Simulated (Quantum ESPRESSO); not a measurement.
# GaP (F-43m): what a setting does to the phonons

Wanted: convergence of the phonon frequencies of GaP (F-43m).

Main program and level: Quantum ESPRESSO 7.5; DFT LDA, scalar-relativistic, plane waves, PseudoDojo norm-conserving pseudopotentials.

Experimental background.

“Temperature dependence of the optical phonon reflection band in GaP” (2021, arxiv:2105.06662) quotes from earlier work for GaP, zinc blende (literature value (Ref. 21), 300 K): Raman mode (TO at Gamma) 367.3 cm⁻¹; infrared mode (TO at Gamma) 366.3 ± 0.3 cm⁻¹.

Most raw output is cut from this account.

**1. The structure**

Symmetry: F-43m, No. 216, cubic system. The conventional cell has a = 5.451 Å, b = 5.451 Å, c = 5.451 Å, α = 90.00°, β = 90.00°, γ = 90.00°. Nearest to Ga lie 4 P at 2.36 Å. Nearest to P lie 4 Ga at 2.36 Å. Farther neighbours are not listed.

Structure file:

```
CELL_PARAMETERS angstrom
-2.72525 0.00000 2.72525
0.00000 2.72525 2.72525
-2.72525 2.72525 0.00000
ATOMIC_POSITIONS crystal
Ga 0.00000 0.00000 0.00000
P 0.25000 0.25000 0.25000
```

**2. A probe with smearing**

Before anything dear is run, a loose run with smearing shows whether this is a metal and how far the cell is from rest.

Input file probe.in:

```
&control
   calculation = 'scf'
   prefix = 'x'
   outdir = './tmp'
   pseudo_dir = './pseudo'
   tprnfor = .true.
   tstress = .true.
   verbosity = 'high'
/
&system
   ibrav = 2
   celldm(1) = 10.29995224
   nat = 2
   ntyp = 2
   ecutwfc = 80.0
   occupations = 'smearing'
   smearing = 'gaussian'
   degauss = 0.01
/
&electrons
   conv_thr = 1.0d-07
   mixing_beta = 0.7
   electron_maxstep = 100
/
ATOMIC_SPECIES
 Ga     69.7230  Ga.upf
 P      30.9738  P.upf
ATOMIC_POSITIONS crystal
 Ga     0.000000000   0.000000000   0.000000000
 P      0.250000000   0.250000000   0.250000000
K_POINTS automatic
 6 6 6 0 0 0
```

The run is started by

```bash
> OMP_NUM_THREADS=1 mpirun -n 4 pw.x -nk 4 -in probe.in > probe.out
```

Wall time 3.3 s (4 MPI ranks of Intel Xeon Platinum 8488C (Sapphire Rapids), shared host).

Read from the output:

```yaml
volume_per_atom: 20.24 Å³
pressure: -2.908 GPa
gap_on_the_k_mesh: 1.498 eV
```

A gap of 1.5 eV opens on this mesh, so the crystal is taken as an insulator; the start stands at -2.9 GPa.

**3. Relaxing the cell and atoms**

The relaxation runs at a cutoff a fifth above that of the response, since stress converges more slowly with the basis than frequencies do. Forces and stress are brought to rest with tight thresholds.

Input file relax.in:

```
&control
   calculation = 'vc-relax'
   prefix = 'x'
   outdir = './tmp'
   pseudo_dir = './pseudo'
   tprnfor = .true.
   tstress = .true.
   forc_conv_thr = 2.0d-05
   etot_conv_thr = 1.0d-07
   nstep = 40
/
&system
   ibrav = 2
   celldm(1) = 10.29995224
   nat = 2
   ntyp = 2
   ecutwfc = 96
   occupations = 'fixed'
   nbnd = 11
/
&electrons
   conv_thr = 1.0d-11
   mixing_beta = 0.7
   electron_maxstep = 100
/
&ions
/
&cell
   press_conv_thr = 0.2
/
ATOMIC_SPECIES
 Ga     69.7230  Ga.upf
 P      30.9738  P.upf
ATOMIC_POSITIONS crystal
 Ga     0.000000000   0.000000000   0.000000000
 P      0.250000000   0.250000000   0.250000000
K_POINTS automatic
 8 8 8 0 0 0
```

The run is started by

```bash
> OMP_NUM_THREADS=1 mpirun -n 4 pw.x -nk 4 -in relax.in > relax.out
```

Run time: 27 s. Hardware: 4 MPI ranks.

Relaxation path:

```tsv
step	energy less that of the first step (eV)	largest force (eV/Å)	pressure (GPa)	volume (Å³)
1	0.0000	0.0000	-2.91	40.48
2	-0.0087	0.0000	-1.73	39.88
3	-0.0130	0.0000	0.11	39.04
4	-0.0130	0.0000	0.00	39.09
5	-0.0130	0.0000	0.00	39.09
6	-0.0130	0.0000	0.00	39.09
```

```tsv
conventional cell, symmetrised	before	after	change
a (Å)	5.451	5.387	-1.2 %
b (Å)	5.451	5.387	-1.2 %
c (Å)	5.451	5.387	-1.2 %
volume (Å³/atom)	20.24	19.55	-3.4 %
```

The relaxed structure:

```
Ga P
1.0
    -2.69373    0.00000    2.69373
     0.00000    2.69373    2.69373
    -2.69373    2.69373    0.00000
Ga P
1 1
Direct
  0.00000 0.00000 0.00000
  0.25000 0.25000 0.25000
```

The last row of the table of steps is pw.x's closing run on a basis chosen anew for the final cell, so its energy can jump.

Read from the output:

```
volume per atom   : 19.55 Å³
pressure          : -0.002 GPa
gap on the k-mesh : 1.438 eV
```

The volume changes by -3.4 % from the cell with which this run began.

**4. Ground state**

Perturbation theory inherits every error of the wavefunctions, so the threshold is set near the limit of the arithmetic. With a gap, occupations are fixed, which also allows the response to an electric field.

Input file scf.in:

```
&control
   calculation = 'scf'
   prefix = 'x'
   outdir = './tmp'
   pseudo_dir = './pseudo'
   tprnfor = .true.
   tstress = .true.
/
&system
   ibrav = 2
   celldm(1) = 10.1808274
   nat = 2
   ntyp = 2
   ecutwfc = 80.0
   occupations = 'fixed'
   nbnd = 11
/
&electrons
   conv_thr = 1.0d-12
   mixing_beta = 0.7
   electron_maxstep = 100
/
ATOMIC_SPECIES
 Ga     69.7230  Ga.upf
 P      30.9738  P.upf
ATOMIC_POSITIONS crystal
 Ga     0.000000000   0.000000000   0.000000000
 P      0.250000000   0.250000000   0.250000000
K_POINTS automatic
 8 8 8 0 0 0
```

The run is started by

```bash
> OMP_NUM_THREADS=1 mpirun -n 4 pw.x -nk 4 -in scf.in > scf.out
```

The job ended after 6.4 s (4 MPI ranks; 25 s of CPU time).

This step gave:

```yaml
pressure: -0.02900 GPa
```

The cell stands at -0.029 GPa, close enough for phonons.

**5. Zone-centre response**

At q = 0 one unit cell holds all displacements; symmetry groups them into irreducible representations that are solved one by one. The response to a field gives ε∞ and the Born charges, which polar modes need.

Input file ph.in:

```
phonons
&inputph
   prefix = 'x'
   outdir = './tmp'
   fildyn = 'g.dyn'
   tr2_ph = 1.0d-18
   epsil = .true.
/
0.000000000000 0.000000000000 0.000000000000
```

The run is started by

```bash
> OMP_NUM_THREADS=1 mpirun -n 4 ph.x -nk 4 -in ph.in > ph.out
```

Run time: 2.2 min. Hardware: 4 MPI ranks.

Numbers from this step:

| Quantity | Value |
| --- | --- |
| miss of the charge sum rule | 0.1196 e |
| largest acoustic frequency at the zone centre before the sum rule | 2.96 cm⁻¹ |
| highest optical zone-centre mode (no LO-TO term) | 365.2 cm⁻¹ |
| lowest optical zone-centre mode | 365.2 cm⁻¹ |
| mean high-frequency dielectric constant | 11.59 |
| largest Born charge in size (third of the trace) | 2.161 e |

Born charge (rows field, columns displacement), before the sum rule (e), principal values of the symmetric part by kind of site:

```tsv
atom	atoms with these values	low	middle	high	mean
Ga1	1	2.04	2.04	2.04	2.04
P2	1	-2.16	-2.16	-2.16	-2.16
```

In full for P2:

```
-2.16  0.00  0.00
 0.00 -2.16  0.00
 0.00  0.00 -2.16
```

High-frequency dielectric tensor:

```
11.59  0.00  0.00
 0.00 11.59  0.00
 0.00  0.00 11.59
```

The acoustic modes at Γ come out as far as 3.0 cm⁻¹ from zero, where they should vanish, a small numerical error; the Born charges miss their sum rule by 0.12 e, too much: mesh or cutoff is short for the field response.

**6. Zone-centre analysis**

A rigid shift of the crystal must cost nothing, but grids and finite bases break this; the acoustic sum rule is imposed before the matrix is diagonalised again. With Born charges the intensities follow, and the static dielectric tensor.

Input file dynmat.in:

```
&input
   fildyn = 'g.dyn'
   asr = 'simple'
   fileig = 'dynmat.eig'
   lperm = .true.
/
```

The run is started by

```bash
> dynmat.x -in dynmat.in > dynmat.out
```

It took 0.63 s on 1 thread.

This step gave:

* mean static dielectric constant: 13.53

Unit eigenvectors of the mass-weighted matrix after the sum rule; no LO-TO term. Modes at Γ, with each element's share of the kinetic energy:

```tsv
mode	frequency (cm⁻¹)	symmetry	Ga %	P %
1	0.0	acoustic	69	31
2	0.0	acoustic	69	31
3	0.0	acoustic	69	31
4	365.2	T2	31	69
5	365.2	T2	31	69
6	365.2	T2	31	69
```

Displacements in mode 5 (365.2 cm⁻¹), the largest set to 1:
```
Ga1  0.00  0.00 -0.44
P2   0.00  0.00  1.00
```

Degenerate modes summed, no LO-TO term. Lines of the infrared spectrum (strongest = 100):

```tsv
position (cm⁻¹)	lines merged	label	IR intensity, relative
365	3	T2	100
```

Static dielectric tensor (ions relaxed, fixed cell):

```
13.53  0.00  0.00
 0.00 13.53  0.00
 0.00  0.00 13.53
```

The rule moves no optical mode by more than 0.1 cm⁻¹.

**7. Modes along a direction of q (1 0 0)**

A longitudinal polar mode sets up a macroscopic field that stiffens it; the term hangs on the direction from which q goes to zero.

Input file dynmat.in:

```
&input
   fildyn = 'g.dyn'
   asr = 'simple'
   fileig = 'dynmat.eig'
   q(1) = 1.0
   q(2) = 0.0
   q(3) = 0.0
/
```

The run is started by

```bash
> dynmat.x -in dynmat.in > dynmat.out
```

Run time: 0.62 s. Hardware: 1 thread.

Read from the output:

```yaml
highest_mode_moved_by_the_lo_to_term: 394.7 cm⁻¹
```

Zone-centre frequencies as printed; negative means imaginary. Modes:

```tsv
mode	frequency (cm⁻¹)
1	0
2	0
3	0
4	365.2
5	365.2
6	394.7
```

The field moves one mode, from 365 to 395 cm⁻¹; the others stay.

**8. Ground state, k mesh 2×2×2**

The response is a sum over the zone, so the k mesh is scanned at a fixed cell.

scf.in, as its differences from that of step 4:

```diff
@@ -29,2 +29,2 @@
 K_POINTS automatic
- 8 8 8 0 0 0
+ 2 2 2 0 0 0
```

The run is started by

```bash
> OMP_NUM_THREADS=1 mpirun -n 4 pw.x -nk 2 -in scf.in > scf.out
```

Run time: 1.9 s. Hardware: 4 MPI ranks.

**9. Zone-centre response, k mesh 2×2×2**

It starts from a fresh copy of the ground state of step 8.

ph.in, as its differences from that of step 5:

```diff
@@ -4,3 +4,3 @@
    outdir = './tmp'
-   fildyn = 'g.dyn'
+   fildyn = 's.dyn'
    tr2_ph = 1.0d-18
```

The run is started by

```bash
> OMP_NUM_THREADS=1 mpirun -n 4 ph.x -nk 2 -in ph.in > ph.out
```

It took 27 s on 4 MPI ranks.

**10. Ground state, k mesh 3×3×3**

scf.in, as its differences from that of step 8:

```diff
@@ -29,2 +29,2 @@
 K_POINTS automatic
- 2 2 2 0 0 0
+ 3 3 3 0 0 0
```

The run is started by

```bash
> OMP_NUM_THREADS=1 mpirun -n 4 pw.x -nk 4 -in scf.in > scf.out
```

Run time: 1.9 s. Hardware: 4 MPI ranks.

**11. Zone-centre response, k mesh 3×3×3**

It starts from a fresh copy of the ground state of step 10.

ph.in is that of step 9.

The run is started by

```bash
> OMP_NUM_THREADS=1 mpirun -n 4 ph.x -nk 4 -in ph.in > ph.out
```

It took 20 s on 4 MPI ranks.

**12. Self-consistent run for the response, k mesh 4×4×4**

scf.in, as its differences from that of step 10:

```diff
@@ -29,2 +29,2 @@
 K_POINTS automatic
- 3 3 3 0 0 0
+ 4 4 4 0 0 0
```

The run is started by

```bash
> OMP_NUM_THREADS=1 mpirun -n 4 pw.x -nk 4 -in scf.in > scf.out
```

Wall time 2.5 s (4 MPI ranks).

**13. Zone-centre response, k mesh 4×4×4**

It starts from a fresh copy of the ground state of step 12.

ph.in is that of step 11.

The run is started by

```bash
> OMP_NUM_THREADS=1 mpirun -n 4 ph.x -nk 4 -in ph.in > ph.out
```

Wall time 37 s (4 MPI ranks); 2.4 min of CPU time.

**14. Self-consistent run for the response, k mesh 6×6×6**

scf.in, as its differences from that of step 12:

```diff
@@ -29,2 +29,2 @@
 K_POINTS automatic
- 4 4 4 0 0 0
+ 6 6 6 0 0 0
```

The run is started by

```bash
> OMP_NUM_THREADS=1 mpirun -n 4 pw.x -nk 4 -in scf.in > scf.out
```

It took 4 s on 4 MPI ranks.

**15. Zone-centre response, k mesh 6×6×6**

It starts from a fresh copy of the ground state of step 14.

ph.in is that of step 13.

The run is started by

```bash
> OMP_NUM_THREADS=1 mpirun -n 4 ph.x -nk 4 -in ph.in > ph.out
```

Run time: 72 s. Hardware: 4 MPI ranks; 4.8 min of CPU time.

**16. Linear response at Γ, k mesh 8×8×8**

It starts from a fresh copy of the ground state of step 4.

ph.in is that of step 15.

Wall time 2.3 min (4 MPI ranks); 9.2 min of CPU time.

The highest optical mode without the LO-TO term lies at 365.2 cm⁻¹, -0.4 from the run before.

**17. Self-consistent run for the response, k mesh 12×12×12**

scf.in, as its differences from that of step 14:

```diff
@@ -29,2 +29,2 @@
 K_POINTS automatic
- 6 6 6 0 0 0
+ 12 12 12 0 0 0
```

The run is started by

```bash
> OMP_NUM_THREADS=1 mpirun -n 4 pw.x -nk 4 -in scf.in > scf.out
```

Elapsed: 12 s, on 4 MPI ranks; 47 s of CPU time.

**18. Linear response at Γ, k mesh 12×12×12**

It starts from a fresh copy of the ground state of step 17.

ph.in is that of step 16.

The run is started by

```bash
> OMP_NUM_THREADS=1 mpirun -n 4 ph.x -nk 4 -in ph.in > ph.out
```

Wall time 4.9 min (4 MPI ranks).

The highest optical mode without the LO-TO term lies at 365.1 cm⁻¹, -0.1 from the run before.

**19. The series together: k divisions**

No sum rule. Series, by row:

```tsv
k divisions (longest)	mode 1 (cm⁻¹)	mode 2 (cm⁻¹)	mode 3 (cm⁻¹)	mode 4 (cm⁻¹)	mode 5 (cm⁻¹)	mode 6 (cm⁻¹)	mean ε∞	pressure (GPa)	CPU time (s)
2	-1.8	-1.8	-1.8	381.5	381.5	381.5	63.99	7.28	115.6
3	1.61	1.61	1.61	371.7	371.7	371.7	30.94	1.63	85.3
4	2.73	2.73	2.73	367.8	367.8	367.8	20.27	0.42	155.9
6	2.88	2.88	2.88	365.6	365.6	365.6	13.44	0	301.9
8	2.96	2.96	2.96	365.2	365.2	365.2	11.59	-0.03	574.4
12	-2.87	-2.87	-2.87	365.1	365.1	365.1	10.79	-0.03	1232
```

Shifts of the modes along the series. Frequency less that of the tightest run, optical mode 1 against k divisions:

```tsv
k divisions	frequency less that of the tightest run, optical mode 1 (cm⁻¹)
2.00	16.4
3.00	6.6
4.00	2.68
6.00	0.48
8.00	0.12
12.00	0
```

The optical modes lie up to 16.4 cm⁻¹ from the reference run of the series, and 0.12 cm⁻¹ in the run next to it. These are the frequencies of ph.x before the sum rule.

**20. Outcome**

| Item | Value |
| --- | --- |
| space group after relaxation | F-43m |
| volume per atom | 19.5 Å³ |
| gap on the k-mesh | 1.44 eV |
| highest optical zone-centre mode (no LO-TO term) | 365.2 cm⁻¹ |
| highest mode moved by the LO-TO term (probably not converged in the k mesh) | 394.7 cm⁻¹ |
| mean high-frequency dielectric constant (probably not converged in the k mesh) | 11.6 |
| largest Born charge in size (third of the trace) (probably not converged in the k mesh) | 2.16 e |
| mean static dielectric constant (probably not converged in the k mesh) | 13.5 |
| imaginary optical modes at the zone centre (no q mesh in this session) | none |
| shift between the two tightest values of k divisions | 0.12 cm⁻¹ |

What this shows: The step to the tightest k divisions moves no mode (acoustic ones at Γ apart) by more than 0.15 cm⁻¹, and from k divisions 6 on these modes hold within 1 cm⁻¹ of the tightest run. Over the series in k divisions the highest listed mode runs from 365.1 to 381.5 cm⁻¹ and the CPU time spans a factor of 14. At the LDA level the optical modes of GaP (F-43m) at the zone centre (no LO-TO term) lie at 365 cm⁻¹. Along the directions run, the highest mode that the macroscopic field moves lies at 395 cm⁻¹. Lattice motion raises the mean dielectric constant from 11.59 to 13.53. The Born charges miss their sum rule by 0.12 e, a sign that the k mesh or the cutoff is short for the field response. ε∞, the Born charges and what follows from them are probably not converged in the k mesh. The Lyddane-Sachs-Teller relation holds: (ωLO/ωTO)² is 1.17 and ε₀/ε∞ is 1.17. These are harmonic frequencies at zero temperature: anharmonic shifts and linewidths and thermal expansion are left out.

Calculation against experiment:

| quantity | measured | LDA PseudoDojo norm-conserving, Quantum ESPRESSO |
| --- | --- | --- |
| Raman mode, TO at Gamma (cm⁻¹) | 367.3 | 365 (-0.6 %) |
| infrared mode, TO at Gamma (cm⁻¹) | 366.3 | 365 (-0.3 %) |

Measured values from arxiv:2105.06662 (2021).

How well it matches: The Raman mode is off by -0.6 %: good agreement. The infrared mode is off by -0.3 %: good agreement. The grades are ours: good and fair within 3 and 7 % for the Raman mode and 3 and 7 % for the infrared mode. For Raman mode and infrared mode the calculation has a static lattice, without zero-point motion or thermal expansion (measured at up to 300 K). Limits of convergence are named above.

[Host names and launcher messages were left out of these logs when they were recorded.]

[Logs are printed without paths, hosts, clocks, repeated set-up lines and the standing remarks that a program may print on its own settings, such as how far it seeks lower states.]

[Hosts, paths, dates, database ids (printed as entryN), source tags and the programs' standing remarks are cut or masked in the printed files.]
